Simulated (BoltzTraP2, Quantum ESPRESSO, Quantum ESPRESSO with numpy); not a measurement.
# Strain and the band edges of MgS, part 2 of 2

Wanted: volume and shear deformation potentials of MgS, with elastic constants from the same runs. The cell was relaxed beforehand at this level; its volume lies 0.9 % under that of the starting entry.

Quantum ESPRESSO 7.5; DFT PBEsol, scalar-relativistic, plane waves, GBRV ultrasoft pseudopotentials.

So far. Step 10 (Ground state of the strained cell: along z, -1 %): The run ends at a pressure of 0.60 GPa.

**14. Ground state of the strained cell: shear along [111], -1 %**

The cell differs from the one that the last finished run ended in (a 4.034 → 3.954 Å, b 4.034 → 3.954 Å, c 4.034 → 3.954 Å, α 58.7 → 61.3°, β 58.7 → 61.3°, γ 58.7 → 61.3°).

Contents of relax.in:

```
&control
   calculation = 'relax'
   prefix = 'x'
   outdir = './tmp'
   pseudo_dir = './pseudo'
   tprnfor = .true.
   tstress = .true.
   forc_conv_thr = 2.0d-05
   etot_conv_thr = 1.0d-07
   nstep = 40
/
&system
   ibrav = 0
   nat = 2
   ntyp = 2
   ecutwfc = 45.0
   ecutrho = 270.0
   occupations = 'fixed'
   nbnd = 10
/
&electrons
   conv_thr = 1.0d-10
   mixing_beta = 0.7
   electron_maxstep = 100
/
&ions
/
ATOMIC_SPECIES
 Mg     24.3050  Mg.upf
 S      32.0600  S.upf
CELL_PARAMETERS angstrom
    -0.056483764    2.795946296    2.795946296
     2.795946296   -0.056483764    2.795946296
     2.795946296    2.795946296   -0.056483764
ATOMIC_POSITIONS crystal
 Mg     0.000000000   0.000000000   0.000000000
 S      0.750000000   0.750000000   0.750000000
K_POINTS automatic
 6 6 6 0 0 0
```

The run is started by

```console
> OMP_NUM_THREADS=1 mpirun -n 4 pw.x -nk 4 -in relax.in > relax.out
```

The job ended after 11 s (4 MPI ranks of Arm Neoverse V2, shared host; peak memory 0.37 GiB; 43 s of CPU time).

The relaxation ends 2.3 meV an atom lower, with a largest force of 4.1e-4 eV/Å.

**15. Strained cell: shear along [111], -1 %**

Contents of bands.in:

```
&control
  verbosity = 'high'
   calculation = 'bands'
   prefix = 'x'
   outdir = './tmp'
   pseudo_dir = './pseudo'
/
&system
  nbnd = 16
   ibrav = 0
   nat = 2
   ntyp = 2
   ecutwfc = 45.0
   ecutrho = 270.0
   occupations = 'fixed'
/
&electrons
  diago_full_acc = .true.
  diago_thr_init = 1.0d-9
   conv_thr = 1.0d-10
   mixing_beta = 0.7
   electron_maxstep = 100
/
ATOMIC_SPECIES
 Mg     24.3050  Mg.upf
 S      32.0600  S.upf
CELL_PARAMETERS angstrom
    -0.056483764    2.795946296    2.795946296
     2.795946296   -0.056483764    2.795946296
     2.795946296    2.795946296   -0.056483764
ATOMIC_POSITIONS crystal
 Mg     0.002048819   0.002048819   0.002048819
 S      0.747951181   0.747951181   0.747951181
K_POINTS crystal
 5
   0.000000000  0.000000000  0.000000000 1
   0.000000000  0.500000000  0.500000000 1
   0.500000000  0.000000000  0.500000000 1
   0.500000000  0.500000000  0.000000000 1
   0.000000000  0.000000000  0.000000000 1
```

The run is started by

```console
> OMP_NUM_THREADS=1 mpirun -n 4 pw.x -nk 4 -in bands.in > bands.out
```

Elapsed: 1.3 s, on 4 MPI ranks; peak memory 0.37 GiB; 4.9 s of CPU time.

From the highest filled level of the list; bands 1 to 8 are filled. Levels at the listed points:

| k1 | k2 | k3 | band 6 (eV) | band 7 (eV) | band 8 (eV) | band 9 (eV) | band 10 (eV) | band 11 (eV) |
| --- | --- | --- | --- | --- | --- | --- | --- | --- |
| 0 | 0 | 0 | -0.1737 | -0.1737 | 0 | 3.199 | 7.613 | 7.613 |
| 0 | 0.5 | 0.5 | -2.988 | -1.258 | -1.08 | 3.575 | 5.433 | 10.93 |
| 0.5 | 0 | 0.5 | -2.988 | -1.258 | -1.08 | 3.575 | 5.433 | 10.93 |
| 0.5 | 0.5 | 0 | -2.988 | -1.258 | -1.08 | 3.575 | 5.433 | 10.93 |
| 0 | 0 | 0 | -0.1737 | -0.1737 | 0 | 3.199 | 7.613 | 7.613 |

**16. Deformation potentials**

Levels of different cells share no zero. Differences between bands need none; single edges are taken against the potential at the nuclei and a deep semicore band.

This step: DFT PBEsol, scalar-relativistic, plane waves, GBRV ultrasoft pseudopotentials (Quantum ESPRESSO with numpy post-processing).

Numbers from this step:

```
bulk modulus                            : 58 GPa
conduction volume potential             : -1.833 eV, from the deepest semicore band
valence volume potential                : 3.029 eV, from the deepest semicore band
C11                                     : 70.8 GPa
C12                                     : 51.4 GPa
C44                                     : 28 GPa
shear deformation potential b           : -0.873 eV (Bir-Pikus, valence band at Γ)
shear deformation potential d           : -3.444 eV (Bir-Pikus, valence band at Γ)
Ξu of the X valleys                     : 2.265 eV, Herring-Vogt Xi_u of that conduction valley
effective acoustic potentials           : 1.83, 6.07 eV, electrons and holes, as the scattering model takes them: the volume part, with a shear part where a uniaxial potential or b and d were obtained; below cubic symmetry the r.m.s. over the strain directions that were run, each counted once
volume deformation potential of the gap : -4.862 eV, dE_gap/dlnV
pressure coefficient of the gap         : 83.8 meV/GPa
```

Central differences at +-0.01; hydro per unit volume strain; trig: xy = yz = xz; mean over a degenerate set; potential at the nuclei: smooth potential under a Gaussian of 0.2 Å, mean over atoms; neither reference gives absolute potentials. Deformation, by row:

| strain | band | point | kx (Å⁻¹) | ky (Å⁻¹) | kz (Å⁻¹) | dE/d(strain), from the electrostatic potential at the nuclei (eV) | the same from the deepest semicore band (eV) | lowest branch less the mean (eV) | highest branch less the mean (eV) |
| --- | --- | --- | --- | --- | --- | --- | --- | --- | --- |
| hydro | conduction | Γ | 0 | 0 | 0 | -2.916 | -1.833 | - | - |
| hydro | conduction | X | -1.112 | 0 | 0 | 2.816 | 3.9 | - | - |
| hydro | valence | Γ | 0 | 0 | 0 | 1.945 | 3.029 | 0 | 0 |
| zz | conduction | Γ | 0 | 0 | 0 | -2.917 | -1.829 | - | - |
| zz | conduction | X | -1.112 | 0 | 0 | 2.058 | 3.146 | - | - |
| zz | conduction | X | 0 | 0 | -1.112 | 4.323 | 5.411 | - | - |
| zz | valence | Γ | 0 | 0 | 0 | 1.944 | 3.032 | -1.745 | 0.873 |
| trig | conduction | Γ | 0 | 0 | 0 | -0.07 | -0.074 | - | - |
| trig | conduction | X | -1.112 | 0 | 0 | 0.01 | 0.007 | - | - |
| trig | valence | Γ | 0 | 0 | 0 | -0.002 | -0.005 | -11.93 | 5.966 |

One per cent more volume, by uniform scaling, moves the gap of 3.33 eV by -49 meV.

**17. Outcome**

| Property | Result |
| --- | --- |
| bulk modulus | 58 GPa |
| conduction volume potential | -1.833 eV, from the deepest semicore band |
| valence volume potential | 3.029 eV, from the deepest semicore band |
| C11 | 70.8 GPa |
| C12 | 51.4 GPa |
| C44 | 28 GPa |
| shear deformation potential b | -0.873 eV (Bir-Pikus, valence band at Γ) |
| shear deformation potential d | -3.444 eV (Bir-Pikus, valence band at Γ) |
| Ξu of the X valleys | 2.265 eV, Herring-Vogt Xi_u of that conduction valley |
| effective acoustic potentials | 1.83, 6.07 eV, electrons and holes, as the scattering model takes them: the volume part, with a shear part where a uniaxial potential or b and d were obtained; below cubic symmetry the r.m.s. over the strain directions that were run, each counted once |
| volume deformation potential of the gap | -4.862 eV, dE_gap/dlnV |
| pressure coefficient of the gap | 83.8 meV/GPa |

What this shows: The gap changes by -4.86 eV per unit of uniform volume strain, and by 84 meV per GPa of hydrostatic pressure. Uniform shrinking of the cell opens the gap. Strain of the matching symmetry splits the higher X valleys, which are nearly empty at low doping. Differences between bands need no reference. Shifts of a single edge depend on the reference, and neither one used here is absolute. Without spin–orbit coupling the valence top is threefold; the coupling would split off one band and change the heavy-hole masses.

[Launcher and loader lines and one remark on files are left out of these logs.]

[Logs are printed without paths, hosts, clocks, repeated set-up lines and the standing remarks that a program may print on its own settings, such as how far it seeks lower states.]

[Hosts, paths, dates, database ids (printed as entryN), source tags and the programs' standing remarks are cut or masked in the printed files.]
